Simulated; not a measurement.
# MgO (Periclase, Fm-3m): modes against uniaxial strain along [001], part 3 of 3

Aim: how do the optical modes of MgO (Periclase, Fm-3m) shift and split under this strain?

DFT LDA, scalar-relativistic, plane waves, PAW; PAW set soft_1.

So far, mean high-frequency dielectric constant: step 4 (modes at rest) 3.18; step 6 (strain 4 %) 3.21.

The database entry behind the starting cell differs from later determinations by our own check (about 0.1 % long), so it need not match the best structure at ambient conditions.

**8. Zone-centre modes of the member: uniaxial strain of -4 % along [001]**

The zone-centre modes follow for uniaxial strain of -4 % along [001], with the response to a field.

input.yaml

```yaml
crystal:
  lattice:
    - [0.0, 2.1010512763, 1.9971100823]
    - [2.1010512763, 0.0, 1.9971100823]
    - [2.1010512763, 2.1010512763, 0.0]
  atoms:
    - { symbol: O, position: [0.5, 0.5, 0.5] }
    - { symbol: Mg, position: [0.0, 0.0, 0.0] }
kpoints:
  mp_grid: { grid: [12, 12, 12] }
hamiltonian:
  xc: lda
  pseudopotentials: { kind: paw, paw: { folder: soft_1 }, xc_functional: pbe }
scf:
  occupations: { method: fixed }
output:
  eigenvalues: true
phonons:
  method: dfpt
  dielectric: true
  rigid_motions: translations
```

On the command line:

```
dft run input.yaml --threads 4 --pin off --max-ram 10240MiB --backend cpu --events-out ev --progress --plain --runs-dir out
```

Numbers of over 12 decimals in the logs are rounded to 6 here.

What it wrote:

```text
[...]
Crystal: 2 atoms, lattice volume = 17.632 Å³
Basis set: ecut = 420 eV, 331 PW (Γ), exchange–correlation on 40×40×40 points (8 copies of the dense FFT grid, shifted against one another)
Bands: 12, of which v1, the nominal top of the filled ones, is band 8 counted from 1 (7 counted from 0)
Symmetry: 16 space group operations
k-points: 476 of 1728 (irreducible under 2 space group operations, time reversal used)
[...]
optical modes at Γ + LO–TO along q̂ = [1.0000, 0.0000, 0.0000]:
      ω (cm⁻¹)  modes    IR ((D/Å)²/amu)
[...]
optical modes at Γ + LO–TO along q̂ = [0.0000, 1.0000, 0.0000]:
      ω (cm⁻¹)  modes    IR ((D/Å)²/amu)
[...]
550.10      1             8.8372
        696.57      1             9.3394
  optical modes at Γ + LO–TO along q̂ = [0.0000, 0.0000, 1.0000]:
      ω (cm⁻¹)  modes    IR ((D/Å)²/amu)
        363.53      2            18.6787
        805.64      1             8.8372
[key lines of the parts left out:]
SCF converged after 8 iterations
Free energy (F): -2460.032332 eV
Fermi energy:    8.449607 eV
```

It took 13 s on 4 threads of Arm Neoverse V2, shared host; peak memory 0.57 GiB; 48 s of CPU time.

Numbers from this step:

- sum-rule residual before enforcement: 2.93e-4 eV/Å²
- miss of the charge sum rule: 1.44e-5 e
- highest optical mode at the zone centre (no LO-TO term): 550.1 cm⁻¹
- lowest optical zone-centre mode: 363.5 cm⁻¹
- mean high-frequency dielectric constant: 3.162
- largest Born charge (third of the trace): -1.958 e
- mean static dielectric constant: 10.04
- top of the zone-centre spectrum with the field: 805.6 cm⁻¹

Without the LO-TO term. Patterns of degenerate modes are one choice out of their space. Modes at Γ, with each element's share of the kinetic energy:

```csv
mode,frequency (cm⁻¹),symmetry,O %,Mg %
1,0.0,acoustic,40,60
2,0.0,acoustic,40,60
3,0.0,acoustic,40,60
4,363.5,Eu,60,40
5,363.5,Eu,60,40
6,550.1,A2u,60,40
```

Displacements in mode 5 (363.5 cm⁻¹), the largest set to 1:
```
O1   0.00  1.00  0.00
Mg2  0.00 -0.66  0.00
```

Displacements in mode 6 (550.1 cm⁻¹), the largest set to 1:
```
O1   0.00  0.00  1.00
Mg2  0.00  0.00 -0.66
```

Transverse modes. Lines of the infrared spectrum (strongest = 100):

```csv
position (cm⁻¹),label,relative intensity
364,Eu,100
550,A2u,47
```

Without the LO-TO term the lowest optical mode is real, 364 cm⁻¹, and the highest lies at 550.1 cm⁻¹.

**9. The series together**

The members are set side by side, also those not shown above.

Stress is positive in compression; energies are extrapolated to zero smearing, and E0 is that at rest; the axis is the direction of the strain; the edges not held and the atoms are relaxed in each cell. State of the crystal along the series:

```csv
strain (%),stress along the axis (GPa),free strain along [100] (%),free strain along [010] (%),E - E0 (meV/atom),gap on mesh (eV),ε∞ along the axis,"ε∞ across the axis, mean",ε0 along the axis,"ε0 across the axis, mean","largest Born charge in size, a third of the trace (e)","top mode with the field, highest of q along x, y and z (cm⁻¹)"
-4,14.3,0.9964,0.9964,14.99,5.185,3.086,3.2,6.618,11.75,1.958,805.6
-3,10.09,0.7299,0.7299,8.052,5.153,3.11,3.195,7.208,11.13,1.961,780.6
-2,6.33,0.4749,0.4749,3.388,5.116,3.134,3.191,7.912,10.61,1.963,757.1
-1,2.977,0.2309,0.2309,0.7921,5.074,3.158,3.187,8.762,10.18,1.966,735.1
0,-0.009545,0,0,0,5.029,3.183,3.183,9.804,9.804,1.968,714.4
1,-2.644,-0.2259,-0.2259,0.735,4.956,3.208,3.179,11.1,9.476,1.97,718.1
2,-4.98,-0.4392,-0.4392,2.859,4.881,3.233,3.176,12.75,9.191,1.972,721.5
3,-7.038,-0.6434,-0.6434,6.214,4.805,3.257,3.173,14.91,8.94,1.974,724.6
4,-8.846,-0.8391,-0.8391,10.63,4.729,3.282,3.17,17.81,8.715,1.976,727.5
```

Without the LO-TO term; optical modes are counted from below at rest and tracked from member to member by their patterns, and modes that stay within 0.3 cm⁻¹ of each other stand once; labels, where given, are those at rest; the edges not held and the atoms are relaxed in each cell. Optical modes along the series:

```csv
strain (%),"optical mode 1 T1u, singlet (cm⁻¹)","optical mode 2 T1u, doublet (cm⁻¹)"
-4,550.1,363.5
-3,512.7,375.9
-2,476.5,387.3
-1,441.3,397.6
0,407.1,407.1
1,373.6,416
2,340.8,424.1
3,308.5,431.7
4,276.5,438.8
```

Value and slope at zero strain of a cubic (a lower polynomial where under five rows exist) through the rows within 2 % of rest. Slopes at rest:

```csv
mode,frequency (cm⁻¹),shift per percent of strain (cm⁻¹),shift per GPa of compressive stress (cm⁻¹)
"optical mode 1 T1u, singlet",407.1,-33.83,12.06
"optical mode 2 T1u, doublet",407.1,9.16,-3.27
```

**10. What came out**

```json
{
 "members": "9",
 "highest optical mode at the zone centre (no LO-TO term), at rest": "407.1 cm⁻¹",
 "Young’s modulus along [001]": "280 GPa",
 "optical mode 1 T1u, singlet, shift per percent": "-33.83 cm⁻¹",
 "optical mode 2 T1u, doublet, shift per percent": "9.16 cm⁻¹"
}
```

The stress changes by 2.80 GPa for each percent, a Young’s modulus of 280 GPa along [001]. For each percent the free edge responds with -0.23 %. The strain lowers the symmetry: the level at 407.1 cm⁻¹ splits, into 550.1 and 363.5 cm⁻¹ at -4 %. The fastest shift in the table of slopes is -33.8 cm⁻¹ for each percent (optical mode 1 T1u, singlet), or 12.1 cm⁻¹ for each GPa of compressive stress. For small strain, the measured shift of a line that Raman or infrared light can see, divided by its slope, estimates the stress, if the state of stress is of this kind. For infrared-active modes these slopes hold for the transverse lines; longitudinal ones carry the field and shift otherwise. These are harmonic frequencies at zero temperature: anharmonic shifts, linewidths and thermal expansion are left out. The PAW files were made for PBE; the program adapts parts of them to the functional of the run, but their partial waves stay those of PBE, an approximation that was not tested in this session. Only the zone centre was solved, so an instability at another wavevector cannot show here.

[Logs are printed without paths, hosts, clocks, repeated set-up lines and the standing remarks that a program may print on its own settings, such as how far it seeks lower states.]

[Hosts, paths, dates, database ids (printed as entryN), source tags and the programs' standing remarks are cut or masked in the printed files.]
